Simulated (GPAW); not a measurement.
# Monolayer T-CdBr2: surface electronic structure, part 3 of 4

How far below the vacuum do the levels of monolayer T-CdBr2 lie, and where along the normal do they sit? Spin–orbit coupling is left out of the bands unless a step names it.

GPAW 26.7.0; DFT, PBEsol, PAW datasets of GPAW, plane waves, scalar-relativistic.

So far, gap on the k-mesh (eV): step 2 (the crystal that the slab is cut from) 2.77.

### 4. Bands by layer

The main run: bands along the zone's path, the DOS and the planar potential.

File run.py:

```python
import json
import numpy as np
from ase import Atoms
from ase.parallel import paropen
from gpaw import GPAW, PW, FermiDirac, Mixer, MixerDif, setup_paths

setup_paths.insert(0, '.')
atoms = Atoms(['Br', 'Cd', 'Br'],
              cell=[[4.018499, 0.0, 0.0], [-2.00925, 3.480122, 0.0], [0.0, 0.0, 18.127661]],
              scaled_positions=[[-0.0, 0.0, 0.584312], [0.333333, 0.666667, 0.499999], [0.666667, 0.333333, 0.415686]],
              pbc=(True, True, True))
params = dict(mode=PW(420),
              xc='PBEsol',
              kpts={'size': (6, 6, 1), 'gamma': True},
              occupations=FermiDirac(0.02),
              nbands=-8,
              maxiter=200,
              txt='gs.txt',
              mixer=Mixer(0.05, 8, 80))
atoms.calc = calc = GPAW(**params)
atoms.get_potential_energy()
ef = calc.get_fermi_level()
nk, ns = len(calc.get_ibz_k_points()), calc.get_number_of_spins()
out = dict(free=atoms.get_potential_energy(force_consistent=True), ef=ef, nel=calc.get_number_of_electrons(), cell=atoms.cell[:], frac=atoms.get_scaled_positions(wrap=False),
           eig=[[calc.get_eigenvalues(k, s) for k in range(nk)] for s in range(ns)], forces=atoms.get_forces(apply_constraint=False))
out['v'] = calc.get_electrostatic_potential().mean(axis=(0, 1))
out['site_potential'] = calc.get_atomic_electrostatic_potentials()
dos = calc.dos(shift_fermi_level=False)
e = ef + np.arange(-30, 12, 0.05)
out['e'], out['dos'] = e - ef, dos.raw_dos(e, width=0.12)
kpts = [[0.333333, 0.333333, 0.0], [0.316667, 0.316667, 0.0], [0.3, 0.3, 0.0], [0.283333, 0.283333, 0.0], ..., [0.35, 0.3, 0.0]]  # list cut here
bands = calc.fixed_density(kpts=kpts, symmetry='off', txt='bands.txt', convergence={'bands': -2})
out['band_e'] = [[bands.get_eigenvalues(k, s) for k in range(len(kpts))] for s in range(ns)]
bands.write('bands.gpw', mode='all')
with paropen('out.json', 'w') as f:
    json.dump(out, f, default=lambda a: a.tolist())
```

Launch:

```bash
> gpaw-setup -f PBEsol Br > setup.log
> gpaw-setup -f PBEsol Cd > setup.log
> OMP_NUM_THREADS=1 mpirun -n 4 gpaw python run.py > run.log
```

Numbers of over 12 decimals in the logs are rounded to 6 here.

What it wrote:

```text
__  _  _
 | _ |_)|_||  |
 |__||  | ||/\| - 26.7.0

units:  Angstrom and eV
cores:  4
OpenMP: True

Versions:

Paths:

Git-hashes:

OMP_NUM_THREADS: 1

Environment variables:
  GPAW_CPUPY:          False
  GPAW_DEBUG:          False
  GPAW_MPI_BACKEND:    cgpaw
  GPAW_MPI_OPTIONS:    None
  GPAW_NO_C_EXTENSION: False
  GPAW_NO_GPU_MPI:     False
  GPAW_TRACE:          False
  GPAW_USE_GPUS:       False

Input parameters:
  mode=PW(ecut=420.0),
  kpts=MonkhorstPack(size=(6, 6, 1), gamma=True),
  maxiter=200,
  mixer=Pulay(name='pulay', nmaxold=8, beta=0.05, weight=80, sigma=0.015, g_ss=None),
  nbands=-8,
  occupations=Occupations(name='fermi-dirac', width=0.02, fixmagmom=False),
  xc=XC(name='PBEsol')

Diagonalizing LCAO Hamiltonian
Converting LCAO to pw mode

       Br
         Cd

             Br

Atoms  # Å, Bohr magnetons
|   | symbol |         x |        y |         z |    initial magnetic moments |
|---|--------|-----------|----------|-----------|-----------------------------|
| 0 |     Br |  0.000000 | 0.000000 | 10.592210 | ( 0.0000,  0.0000,  0.0000) |
| 1 |     Cd | -0.000002 | 2.320082 |  9.063812 | ( 0.0000,  0.0000,  0.0000) |
| 2 |     Br |  2.009251 | 1.160040 |  7.535415 | ( 0.0000,  0.0000,  0.0000) |

Unit cell  # Å
| periodic |         x |        y |         z |   lengths |     angles |
|----------|-----------|----------|-----------|-----------|------------|
|      yes |  4.018499 | 0.000000 |  0.000000 |  4.018499 |  90.000000 |
|      yes | -2.009250 | 3.480122 |  0.000000 |  4.018499 |  90.000000 |
|      yes |  0.000000 | 0.000000 | 18.127661 | 18.127661 | 120.000008 |

Number of symmetries: 1
Symmetry operations  # r_c * U_cc + t_c -> r_c
|   | kind |            matrix            |
|---|------|------------------------------|
| 0 |  E   |  1, 0, 0,  0, 1, 0,  0, 0, 1 |

BZ-sampling:
  Number of BZ points: 36
  Number of IBZ points: 20

  Monkhorst-Pack size: [6, 6, 1]
  Monkhorst-Pack shift: [0.083333, 0.083333, 0.0]

K-points  # in reciprocal-cell coordinates
|     |                                coordinates |     weight |
|-----|--------------------------------------------|------------|
|   0 | (  0.00000000,   0.00000000,   0.00000000) | 0.02777778 |
|   1 | (  0.00000000,   0.16666667,   0.00000000) | 0.05555556 |
|   2 | (  0.00000000,   0.33333333,   0.00000000) | 0.05555556 |
|   3 | (  0.00000000,   0.50000000,   0.00000000) | 0.02777778 |
|   4 | (  0.16666667,  -0.33333333,   0.00000000) | 0.05555556 |
|   5 | (  0.16666667,  -0.16666667,   0.00000000) | 0.05555556 |
|   6 | (  0.16666667,   0.00000000,   0.00000000) | 0.05555556 |
|   7 | (  0.16666667,   0.16666667,   0.00000000) | 0.05555556 |
|   8 | (  0.16666667,   0.33333333,   0.00000000) | 0.05555556 |
|   9 | (  0.16666667,   0.50000000,   0.00000000) | 0.05555556 |
| ... |                                            |            |
|  19 | (  0.50000000,   0.50000000,   0.00000000) | 0.02777778 |

Plane wave coefficients: 4974
Cutoff: 420.0 eV

Spin-components: 1 (collinear spins)
Bands:           21
Projectors:      16
Spin-degeneracy: 2
Datatype:        complex128

  Storage: CPU
  Wave functions: 33_230_400 bytes (8_307_600 per core)
  Projectors: 36_395_200 bytes (9_098_800 per core)

Parallelization:
  kpt:    4
  domain: 1
  band:   1

Density:
  Valence electrons: 26.0
  Components: 1
  Grid points: [20 20 90]
  Charge: 0.0  # |e|

Potential:
  Grid points: [20 20 90]

species:
  Br:
    name:    Bromine
    Z:       35.0
    valence: 7
    core:    28
    charge:  0.0  # [|e|]
    compensation charges:
      type: gauss
      rc: 0.35  # [Å]
      lmax: 2
    cutoffs:
      filter: 1.98  # [Å]
      core: 2.38  # [Å]
    projectors
    | kind |    occ | energy [eV] | rcut [Å] |
    |------|--------|-------------|----------|
    |   4s |  2.000 |     -20.120 |    1.111 |
    |   4p |  5.000 |      -7.856 |    1.111 |
    |    s |        |       7.091 |    1.111 |
    |    p |        |      19.355 |    1.111 |
    |    d |        |       0.000 |    1.111 |

    Using partial waves for Br as LCAO basis

  Cd:
    name:    Cadmium
    Z:       48.0
    valence: 12
    core:    36
    charge:  0.0  # [|e|]
    compensation charges:
      type: gauss
      rc: 0.38  # [Å]
      lmax: 2
    cutoffs:
      filter: 2.12  # [Å]
      core: 2.62  # [Å]
    projectors
    | kind |    occ | energy [eV] | rcut [Å] |
    |------|--------|-------------|----------|
    |   5s |  2.000 |      -5.696 |    1.191 |
    |   5p |  0.000 |      -1.145 |    1.228 |
    |   4d | 10.000 |     -11.735 |    1.164 |
    |    s |        |      21.516 |    1.191 |
    |    p |        |      26.066 |    1.228 |
    |    d |        |      15.476 |    1.164 |

    Using partial waves for Cd as LCAO basis

Reference energy: -293813.023477  # eV

eigensolver:
  PPCG
  Converge bands: occupied
  niter=2

density mixing:
  Pulay-Mixer
  Linear mixing parameters: 0.05
  Old densities: 8
  Fourier metric: weight=80, sigma=0.015

occupation numbers:
  Fermi-Dirac:
    width: 0.0200  # eV

poisson solver:
  ecut: 3360.0  # eV

xc functional:
  name: PBEsol with 2 nearest neighbor stencil

Initialization done in: 0.789 s

convergence criteria:
- Maximum [total energy] change in last 3 cyles: 0.0005 eV / valence electron
- Maximum integral of absolute [dens]ity change: 0.0001 electrons / valence electron
- Maximum integral of absolute [eigenst]ate change: 4e-08 eV^2 / valence electron
maximum number of iterations: 200

SCF iterations
|iter     |     time |      energy | eigst |  dens |
|---------|----------|-------------|-------|-------|
|iter:   1|       0s |   -7.952675 | -0.86 |       |
|iter:   2|       1s |   -7.854606 | -2.58 | -1.28 |
|iter:   3|       1s |   -7.544654 | -1.63 | -1.32 |
|iter:   4|       2s |   -7.528921 | -3.54 | -1.58 |
|iter:   5|       3s |   -7.515873 | -3.19 | -1.69 |
|iter:   6|       4s |   -7.521659 | -2.89 | -2.16 |
|iter:   7|       4s |   -7.513980c| -3.57 | -2.23 |
|iter:   8|       5s |   -7.513545c| -4.67 | -2.77 |
|iter:   9|       6s |   -7.513523c| -5.80 | -3.13 |
|iter:  10|       6s |   -7.513504c| -6.12 | -3.37 |
|iter:  11|       7s |   -7.513504c| -7.61c| -4.01c|

Converged in 11 steps
SCF loop duration: 7.573 s (0.688 s/step)
Energy contributions relative to reference atoms: (reference = -293813.023477)

Energy contributions:
  Kinetic:          22.178261
  Coulomb:         -20.282770
  Zero:              0.049824
  External:          0.000000
  Xc:               -9.458819
  Entropy:          -0.000000
  Spinorbit:         0.000000
  ----------------------------
  Free energy:      -7.513504
  Extrapolated:     -7.513504

dipole moment: (-8.519112, -13.530483, -0.000073)  # |e|*Ang

Fermi level: -2.295
Eigenvalues  # (at kpt = [0.000, 0.000, 0.000])
| band index |      eig [eV] | occ [0-2] |
|------------|---------------|-----------|
|          0 |       -17.927 |     2.000 |
|        ... |               |           |
|          5 |       -10.752 |     2.000 |
|          6 |       -10.752 |     2.000 |
|          7 |        -7.246 |     2.000 |
|          8 |        -4.933 |     2.000 |
|          9 |        -4.738 |     2.000 |
|         10 |        -4.738 |     2.000 |
|         11 |        -4.282 |     2.000 |
|         12 |        -4.282 |     2.000 |
|         13 |        -0.985 |     0.000 |
|         14 |         0.936 |     0.000 |
|         15 |         2.665 |     0.000 |
|         16 |         2.771 |     0.000 |
|         17 |         3.718 |     0.000 |
|         18 |         3.718 |     0.000 |
|         19 |         3.731 |     0.000 |
|         20 |         4.830 |     0.000 |

Gap: 3.297 eV
Transition (v -> c):
  (s=0, k=0, n=12, [0.00, 0.00, 0.00]) -> (s=0, k=0, n=13, [0.00, 0.00, 0.00])
No difference between direct/indirect transitions

Forces  # eV/Ang
|        x |        y |        z |
|----------|----------|----------|
| -0.00000 |  0.00001 |  0.00076 |  # Br   0
|  0.00001 |  0.00000 |  0.00002 |  # Cd   1
|  0.00000 | -0.00000 | -0.00070 |  # Br   2

Force computation time: 0.085  # s
```

It took 29 s on 4 MPI ranks of Arm Neoverse V2, shared host; 1.9 min of CPU time.

This step gave:

```yaml
fermi_energy: -2.295 eV
ionisation_potential_upper_face: 7.255 eV
ionisation_potential_lower_face: 7.255 eV
```

A(k,E), total over k along the path and E. Zero: valence-band maximum.

Values in eV⁻¹, 12 rows by 16 columns, each cell a mean:
```
0.05 0.05 0.06 0.10 0.46 0.91 0.50 0.77 0.91 0.84 0.81 0.79 0.80 0.32 0.05 0.05
0.85 0.81 0.79 0.73 0.27 0.14 0.54 0.28 0.13 0.35 0.25 0.10 0.08 0.12 0.58 0.84
0.12 0.14 0.16 0.24 0.73 0.87 0.65 0.81 0.87 0.64 0.73 0.87 0.88 0.84 0.38 0.12
0.03 0.03 0.03 0.03 0.04 0.10 0.34 0.19 0.06 0.04 0.04 0.05 0.05 0.04 0.03 0.03
0.03 0.03 0.03 0.04 0.04 0.05 0.06 0.06 0.05 0.04 0.04 0.04 0.04 0.03 0.03 0.03
0.08 0.09 0.10 0.11 0.13 0.19 0.26 0.23 0.17 0.15 0.14 0.13 0.13 0.11 0.09 0.08
1.77 1.76 1.82 2.20 2.67 3.57 4.07 3.94 3.11 2.08 1.85 1.81 1.79 1.80 1.78 1.77
0.67 1.10 1.40 1.92 1.94 1.04 0.45 0.62 1.47 2.19 1.88 1.84 1.82 1.72 1.17 0.67
2.26 1.85 1.52 0.66 0.19 0.17 0.18 0.17 0.18 0.49 0.98 0.92 0.70 0.92 1.71 2.26
0.94 0.94 0.93 0.91 0.87 0.85 0.82 0.83 0.86 0.89 0.93 1.04 1.26 1.15 0.98 0.94
0.10 0.09 0.07 0.05 0.04 0.04 0.03 0.03 0.04 0.05 0.07 0.10 0.12 0.12 0.11 0.10
0.02 0.02 0.02 0.02 0.02 0.01 0.01 0.01 0.02 0.02 0.02 0.02 0.02 0.02 0.02 0.02
```
Columns: k along the path (Å⁻¹) from 0 to 2.47; rows upwards: E (eV) from -5.71 to 6.21.

A(k,E), top over k along the path and E. Zero: valence-band maximum.

Ten even steps from '_' (0.00 eV⁻¹) to '@' (1.57 eV⁻¹), each cell a mean:
```
________________..::__________::::::::::::::::::..__________
____________________::::::::::..____________________________
________________________..__________________________________
..................________________......____________..::....
________________..::..______..::..______....::::::..________
______________________::::::..______________________________
____________________________________________________________
____________________________________________________________
____________________________________________________________
____________________________________________________________
____________________________________________________________
::::::--------==++++####%%##**++========++++++++++==--::::::
==========++******##@@@@@@@@@@@@%%++--::::........::--======
____..::----::--**==..______..--==++****++====----::....____
------::::==++==________________..::::....::::----======----
**++++==--::________________________..::::..________..--++**
________________..................______..::::::::::::..____
::::::::::::::......__________......::::::::::::::::::::::::
____________________________________________________________
____________________________________________________________
____________________________________________________________
____________________________________________________________
```
Columns: k along the path (Å⁻¹) from 0 to 2.47; rows upwards: E (eV) from -5.71 to 6.21.

A(k,E), middle over k along the path and E. Zero: valence-band maximum.

Ten even steps from '_' (0.00 eV⁻¹) to '@' (0.51 eV⁻¹), each cell a mean:
```
________________..::__________::--==++++++++++++==..________
____________________::::::::::..____________________________
::............__________..____________________________....::
%%%%%%%%%%%%%%##==..____________--**##**==....__..--##%%%%%%
______________..--**==..__..--**==::..::++%%%%%%%%**::______
____________________::++++++--______________________________
____________________________________________________________
____________________________________________________________
____________________________________________________________
____________________________________________________________
____________________________________________________________
::::::::::::::::::::::::--::::........::::------------::::::
------::::::--====++**************==--::::..........::------
______::::::..--++--..______..::----==++++++======--::______
::::----++****==________________..----....::----==++++==::::
@@@@%%**==::________________________..----..______..::++%%@@
........____..::--++++++++++++++==::......--========--::....
**************++==--::::::::::--==++********++++++++++++****
........__________________________________....::::..........
____________________________________________________________
____________________________________________________________
____________________________________________________________
```
Columns: k along the path (Å⁻¹) from 0 to 2.47; rows upwards: E (eV) from -5.71 to 6.21.

Peaks of A(k,E) at the labelled points: for each region the eleven nearest the zero at most, each over 6 % of that point's highest, and the highest may be left out; weight and spread sum the levels within three half widths or 0.3 eV, so near peaks share levels. Peaks of the spectral function, the first 40 of 49 rows:

| point | weight on | E (eV) | A (1/eV) | weight near the peak | rms spread of levels (eV) |
| --- | --- | --- | --- | --- | --- |
| K | total | -3.45 | 3.234 | 1 | 0 |
| K | total | -2.19 | 6.58 | 2 | 0 |
| K | total | -1.83 | 3.679 | 1 | 0 |
| K | total | -0.35 | 6.403 | 2 | 0 |
| K | total | 4.51 | 3.195 | 1 | 0 |
| K | top | -3.45 | 0.786 | 0.242 | 0 |
| K | top | -2.19 | 1.94 | 0.585 | 0 |
| K | top | -1.83 | 1.316 | 0.368 | 0 |
| K | top | -0.35 | 2.101 | 0.656 | 0 |
| K | top | 4.51 | 0.742 | 0.232 | 0 |
| K | middle | -3.45 | 0.738 | 0.23 | 0 |
| K | middle | -2.19 | 1.125 | 0.351 | 0 |
| K | middle | -0.35 | 0.621 | 0.193 | 0 |
| K | middle | 4.51 | 1.057 | 0.331 | 0 |
| Γ | total | -2.97 | 3.183 | 1 | 0 |
| Γ | total | -0.45 | 7.314 | 3 | 0.092 |
| Γ | total | 0.01 | 6.698 | 2 | 0 |
| Γ | total | 3.29 | 3.179 | 1 | 0 |
| Γ | total | 5.23 | 3.191 | 1 | 0 |
| Γ | top | -2.97 | 0.785 | 0.246 | 0 |
| Γ | top | -0.45 | 2.623 | 1.021 | 0.088 |
| Γ | top | 0.01 | 2.534 | 0.76 | 0 |
| Γ | top | 3.29 | 0.753 | 0.236 | 0 |
| Γ | top | 5.23 | 0.986 | 0.309 | 0 |
| Γ | middle | -2.97 | 0.834 | 0.264 | 0 |
| Γ | middle | -0.65 | 0.449 | 0.213 | 0.097 |
| Γ | middle | -0.47 | 0.395 | 0.213 | 0.097 |
| Γ | middle | 0.01 | 0.296 | 0.086 | 0 |
| Γ | middle | 3.29 | 0.683 | 0.216 | 0 |
| Γ | middle | 5.23 | 0.299 | 0.094 | 0 |
| M | total | -3.51 | 3.252 | 1 | 0 |
| M | total | -2.73 | 3.254 | 1 | 0 |
| M | total | -1.37 | 5.428 | 2 | 0.043 |
| M | total | -0.19 | 4.428 | 2 | 0.069 |
| M | total | -0.11 | 4.436 | 2 | 0.069 |
| M | total | 3.83 | 3.193 | 1 | 0 |
| M | total | 6.11 | 3.193 | 1 | 0 |
| M | top | -3.51 | 0.823 | 0.252 | 0 |
| M | top | -2.73 | 1.003 | 0.309 | 0 |
| M | top | -1.37 | 1.711 | 0.63 | 0.043 |

From the valence-band maximum. Planar mean, electrostatic potential against z:

| z (Å) | planar mean, electrostatic potential (eV) |
| --- | --- |
| 0 | 7.26 |
| 1 | 7.26 |
| 2 | 7.26 |
| 3 | 7.26 |
| 4 | 7.25 |
| 5 | 7.24 |
| 6 | 6.95 |
| 7 | 0.354 |
| 8 | -3.10 |
| 9 | -8.51 |
| 10 | -1.63 |
| 11 | -2.19 |
| 12 | 6.80 |
| 13 | 7.24 |
| 14 | 7.25 |
| 15 | 7.26 |
| 16 | 7.26 |
| 17 | 7.26 |
| 18 | 7.26 |

The DOS has structure finer than the step of the table below, so its rows give means over 0.5 eV, whole bins alone (the curve runs from -14.9 to 7.69 eV). Peaks (eV: height): -13.11: 12.4, -6.51: 25.0, -3.41: 4.68, -1.31: 6.36, -0.41: 7.92, 4.29: 4.04, 6.89: 6.66.

DOS against E, zero at the valence-band maximum; means over each step:

| E (eV) | DOS (states/eV/cell) |
| --- | --- |
| -14.5 | 0 |
| -14.0 | 0.0319 |
| -13.5 | 2.81 |
| -13.0 | 5.16 |
| -12.5 | 4.4e-4 |
| -12.0 | 0 |
| -11.5 | 0 |
| -11.0 | 0 |
| -10.5 | 0 |
| -10.0 | 0 |
| -9.5 | 0 |
| -9.0 | 0 |
| -8.5 | 0 |
| -8.0 | 0 |
| -7.5 | 0 |
| -7.0 | 2.29 |
| -6.5 | 17.2 |
| -6.0 | 0.499 |
| -5.5 | 0 |
| -5.0 | 0 |
| -4.5 | 0 |
| -4.0 | 0.00494 |
| -3.5 | 2.53 |
| -3.0 | 1.61 |
| -2.5 | 1.93 |
| -2.0 | 2.12 |
| -1.5 | 3.72 |
| -1.0 | 2.52 |
| -0.5 | 5.74 |
| 0.0 | 3.81 |
| 0.5 | 0.00734 |
| 1.0 | 0 |
| 1.5 | 0 |
| 2.0 | 0 |
| 2.5 | 0 |
| 3.0 | 0.0360 |
| 3.5 | 0.159 |
| 4.0 | 2.05 |
| 4.5 | 1.75 |
| 5.0 | 0.0700 |
| 5.5 | 0.0458 |
| 6.0 | 1.54 |
| 6.5 | 0.533 |
| 7.0 | 3.33 |

Electrostatic potential energy averaged over the atom's compensation charge by atom:

| atom | electrostatic potential energy averaged over the atom's compensation charge (eV) |
| --- | --- |
| Br1 | -118 |
| Cd2 | -97 |
| Br3 | -118 |

(Continued in part 4 of 4.)

[Logs are printed without paths, hosts, clocks, repeated set-up lines and the standing remarks that a program may print on its own settings, such as how far it seeks lower states.]

[Hosts, paths, dates, database ids (printed as entryN), source tags and the programs' standing remarks are cut or masked in the printed files.]

[Maps of the electrostatic potential energy from the unnamed code leave out the sawtooth potential of an applied field or a dipole correction, so their vacuum need not be flat; work functions include it.]
